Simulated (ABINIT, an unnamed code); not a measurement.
# A GW run on WO3 (Pm-3m) in ABINIT, with inputs changed, part 2 of 2

A base run on WO3 (Pm-3m), then changed inputs.

ABINIT 10.8.3; LDA and many-body steps on it, plane waves. Known limits of the many-body steps: not at the basis limit; no spin-orbit coupling; coarse k mesh.

So far. Step 2 (Screening, 4×4×4 mesh, 52 bands, screening to 114.3 eV): Local fields lower ε∞ by 4 %. On a Γ-centred mesh this coarse the value itself is usually too large, while a short band sum pulls it down. Step 3 (Base): The gap on the mesh goes from 0.54 eV to 1.61 eV, a correction of +1.07 eV.

## Step 4: No symmetry in the self-energy

Level of this step: G0W0 on LDA, plane waves, norm-conserving pseudopotentials (ABINIT).

run.abi

```
acell 3*1.0 Angstrom
rprim 
  3.806204750000 0.000000000000 0.000000000000
  0.000000000000 3.806204750000 0.000000000000
  0.000000000000 0.000000000000 3.806204750000
ntypat 2
znucl 74 8
natom 4
typat 1 2 2 2
xred 
  0.000000000000 0.000000000000 0.000000000000
  0.000000000000 0.000000000000 0.500000000000
  0.000000000000 0.500000000000 0.000000000000
  0.500000000000 0.000000000000 0.000000000000
pp_dirpath "pseudos"
pseudos "W.upf, O.upf"
ecut 36
ngkpt 4 4 4
nshiftk 1
shiftk 0 0 0
kptopt 1
chksymbreak 0
istwfk *1
occopt 1
irdwfk 1
optdriver 4
nband 52
gwcalctyp 0
ecutsigx 36
symsigma 0
nkptgw 2
kptgw 
  0.5000000000 0.5000000000 0.5000000000
  0.0000000000 0.0000000000 0.0000000000
bdgw 
  14 19
  14 19
ecuteps 4.2
irdscr 1
ppmodel 1
indata_prefix "in"
outdata_prefix "out"
tmpdata_prefix "tmp"
```

Launch:

```sh
$ OMP_NUM_THREADS=1 mpirun -n 4 abinit run.abi > log
```

The log of the run:

```text
.Version 10.8.3 of ABINIT. v10.8.2 released Aug 2026.

 Symmetries : space group Pm -3 m (#221); Bravais cP (primitive cubic)
[... echo of the input left out ...]
== DATASET  1 ==================================================================
-   mpi_nproc: 4, omp_nthreads: 1 (-1 if OMP is not activated)

--- !DatasetInfo
iteration_state: {dtset: 1, }
dimensions: {natom: 4, nkpt: 10, mband: 52, nsppol: 1, nspinor: 1, nspden: 1, mpw: 3887, }
cutoff_energies: {ecut:  36.0, pawecutdg:  -1.0, }
electrons: {nelect:   3.20000000E+01, charge:   0.00000000E+00, occopt:   1.00000000E+00, tsmear:   1.00000000E-02, }

 SIGMA: Calculation of the GW corrections

 Based on a program developped by R.W. Godby, V. Olevano, G. Onida, and L. Reining.
 Incorporated in ABINIT by V. Olevano, G.-M. Rignanese, and M. Torrent.
.Using double precision arithmetic ; gwpc =  8

[... cell and pseudopotentials left out ...]
--------------------------------------------------------------------------------

 ==== K-mesh for the wavefunctions ====
 Number of points in the irreducible wedge :    10
[... list of points left out ...]
 Together with 48 symmetry operations and time-reversal symmetry
 yields    64 points in the full Brillouin Zone.

 ==== Q-mesh for screening function ====
 Number of points in the irreducible wedge :    10
[... list of points left out ...]
 Together with 48 symmetry operations and time-reversal symmetry
 yields    64 points in the full Brillouin Zone.

 vcoul_init : cutoff-mode = AUXILIARY_FUNCTION
 q-points for optical limit:   1
     1)      0.000010    0.000020    0.000030
 setmesh: FFT mesh size selected  =    40x   40x   40
          total number of points  =        64000

 Number of electrons calculated from density =   32.0000; Expected =   32.0000
[...]
number of omega for Sigma on real axis              0
 max omega for Sigma on real axis  [eV]           0.00
 zcut for avoiding poles [eV]                     0.10

 EPSILON^-1 parameters (SCR file):
 dimension of the eps^-1 matrix on file            171
 dimension of the eps^-1 matrix used               171
 number of plane-waves for wavefunctions          3887
 number of bands                                    52
 number of q-points in IBZ                          10
 number of frequencies                               2
 number of real frequencies                          1
 number of imag frequencies                          1

 matrix elements of self-energy operator (all in [eV])

 Perturbative Calculation

--- !SelfEnergy_ee
iteration_state: {dtset: 1, }
kpoint     : [   0.500,    0.500,    0.500, ]
spin       : 1
KS_gap     :    5.462
QP_gap     :    6.829
Delta_QP_KS:    1.367
data: !SigmaeeData |
     Band     E0 <VxcDFT>   SigX SigC(E0)      Z dSigC/dE  Sig(E)    E-E0       E
       14   3.469 -20.303 -25.341   5.562   0.744  -0.344 -19.912   0.390   3.859
       15   3.469 -20.303 -25.341   5.562   0.744  -0.344 -19.912   0.390   3.859
       16   3.469 -20.303 -25.341   5.565   0.744  -0.344 -19.910   0.392   3.861
[...]
--- !SelfEnergy_ee
iteration_state: {dtset: 1, }
kpoint     : [   0.000,    0.000,    0.000, ]
spin       : 1
KS_gap     :    1.602
QP_gap     :    2.764
Delta_QP_KS:    1.162
data: !SigmaeeData |
     Band     E0 <VxcDFT>   SigX SigC(E0)      Z dSigC/dE  Sig(E)    E-E0       E
[...]
18   4.007 -16.564 -11.423  -3.323   0.805  -0.242 -15.100   1.464   5.470
       19   4.007 -16.564 -11.423  -3.322   0.805  -0.242 -15.099   1.464   5.471

== END DATASET(S) ==============================================================
================================================================================

 -outvars: echo values of variables after computation  --------
           etotal      0.0000000000E+00
            nband          52
             nkpt          10
          spgroup         221
 [... the other variables as echoed above ...]

 Calculation completed.
```

This step gave:

```yaml
g0w0_gap_on_the_points_computed: 1.609 eV
starting_gap_on_the_mesh: 0.5376 eV
k_of_the_valence_top: 0.5, 0.5, 0.5
k_of_the_conduction_bottom: 0, 0, 0
z_at_the_valence_top: 0.744
z_at_the_conduction_bottom: 0.805
least_direct_g0w0_gap_on_the_computed_points: 2.763 eV
```

Against G0W0 in ABINIT (4×4×4 mesh, 52 bands, screening to 114.3 eV, Godby-Needs plasmon pole), the gap moves by −0.002 eV.

## Step 5: Contour deformation on a plasmon-pole file

run.abi: that of step 4 with these lines changed.

```diff
@@ -27,5 +27,5 @@
 nband 52
-gwcalctyp 0
+gwcalctyp 2
 ecutsigx 36
-symsigma 0
+symsigma 1
 nkptgw 2
@@ -39,3 +39,2 @@
 irdscr 1
-ppmodel 1
 indata_prefix "in"
```

The log of the run:

```text
.Version 10.8.3 of ABINIT. v10.8.2 released Aug 2026.

 Symmetries : space group Pm -3 m (#221); Bravais cP (primitive cubic)
================================================================================
 Values of the parameters that define the memory need of the present run
     intxc =       0    ionmov =       0      iscf =       7    lmnmax =       8
     lnmax =       8     mgfft =      40  mpssoang =       4    mqgrid =    3001
     natom =       4  nloc_mem =       1    nspden =       1   nspinor =       1
    nsppol =       1      nsym =      48    n1xccc =    2501    ntypat =       2
    occopt =       1   xclevel =       1
-    mband =          52        mffmem =           1         mkmem =           3
       mpw =        3887          nfft =       64000          nkpt =          10
================================================================================
  Rough estimation (10% accuracy) of disk space for files :
================================================================================

--------------------------------------------------------------------------------
------------- Echo of variables that govern the present computation ------------
--------------------------------------------------------------------------------
 -outvars: echo values of preprocessed input variables --------
            acell      1.8897261259E+00  1.8897261259E+00  1.8897261259E+00 Bohr

             bdgw          14      19      14      19
      chksymbreak           0
             ecut      3.60000000E+01 Hartree
          ecuteps      4.20000000E+00 Hartree
         ecutsigx      3.60000000E+01 Hartree
          ecutwfn      3.60000000E+01 Hartree
-          fftalg         312
        gwcalctyp           2
           irdscr           1
[...]
setmesh: FFT mesh size selected  =    40x   40x   40
          total number of points  =        64000

 Number of electrons calculated from density =   32.0000; Expected =   32.0000
 average of density, n =  0.085996
 r_s =    1.4054
 omega_plasma =   28.2875 [eV]

 === KS Band Gaps ===
  >>>> For spin  1
   Minimum direct gap =   1.6020 [eV], located at k-point      :   0.0000  0.0000  0.0000
   Fundamental gap    =   0.5376 [eV], Top of valence bands at :   0.5000  0.5000  0.5000
                                       Bottom of conduction at :   0.0000  0.0000  0.0000
 SIGMA fundamental parameters:
 CONTOUR DEFORMATION
 number of plane-waves for SigmaX                 3887
 number of plane-waves for SigmaC and W            171
 number of plane-waves for wavefunctions          3887
 number of bands                                    52
 number of independent spin polarizations            1
 number of spinorial components                      1
 number of k-points in IBZ                          10
 number of q-points in IBZ                          10
 number of symmetry operations                      48
 number of k-points in BZ                           64
 number of q-points in BZ                           64
 number of frequencies for dSigma/dE                 9
 frequency step for dSigma/dE [eV]                0.25
 number of omega for Sigma on real axis              0
 max omega for Sigma on real axis  [eV]           0.00
 zcut for avoiding poles [eV]                     0.10

 EPSILON^-1 parameters (SCR file):
 dimension of the eps^-1 matrix on file            171
 dimension of the eps^-1 matrix used               171
 number of plane-waves for wavefunctions          3887
 number of bands                                    52
 number of q-points in IBZ                          10
 number of frequencies                               2
 number of real frequencies                          1
 number of imag frequencies                          1

 matrix elements of self-energy operator (all in [eV])

 Perturbative Calculation

--- !ERROR
message: |
    Fatal error

--- !ERROR
message: |
    Fatal error

--- from the log ---
Fatal error
```

The run stopped with an error.

The fault put into this input: contour deformation on a plasmon-pole file.

## Step 6: Side by side

| run | mesh | bands | screening cutoff (eV) | DFT gap (eV) | gap on the mesh (eV) | direct (eV) | ε∞ used |
| --- | --- | --- | --- | --- | --- | --- | --- |
| base | 4×4×4 | 52 | 114.3 | 0.538 | 1.611 | 2.765 | 16.51 |
| no symmetry in the self-energy | 4×4×4 | 52 | 114.3 | 0.538 | 1.609 | 2.763 | 16.51 |

## Step 7: Outcome

```json
{
  "base": "1.611 eV",
  "no symmetry in the self-energy": "1.609 eV",
  "known limits": "not at the basis limit; no spin-orbit coupling; coarse k mesh"
}
```

No symmetry in the self-energy: −0.002 eV against base (keys changed: symsigma). Bands and cutoff are finite, so the gap is not at the basis limit. The miss can reach some tenths of an eV and take either sign; the mesh is an error of its own. In the G0W0 runs levels were corrected at 2 k points alone, so a gap called «on the mesh» is the least over those, and an edge elsewhere would be missed. The 4×4×4 mesh is coarse for this cell, which bears on the long-range parts of exchange and screening. The many-body steps are scalar-relativistic: spin-orbit coupling is not in them.

[Paths, hosts, dates, memory and timing lines, banners, echoed tables and standing remarks are left out of the program output.]

[Logs are printed without paths, hosts, clocks, repeated set-up lines and the standing remarks that a program may print on its own settings, such as how far it seeks lower states.]

[Runs of the session that timed out or met a known fault of the program may be left out.]

[Hosts, paths, dates, database ids (printed as entryN), source tags and the programs' standing remarks are cut or masked in the printed files.]

[G0W0 gaps are taken among the corrected bands and points alone; a level outside them can change the order at an edge.]

[Where the unnamed code stands beside ABINIT at settings called matched, ABINIT's density can come from a denser mesh and the files from another edition; pairs whose starting gaps differed by over 0.03 eV were left out, so agreement reads better than it is.]
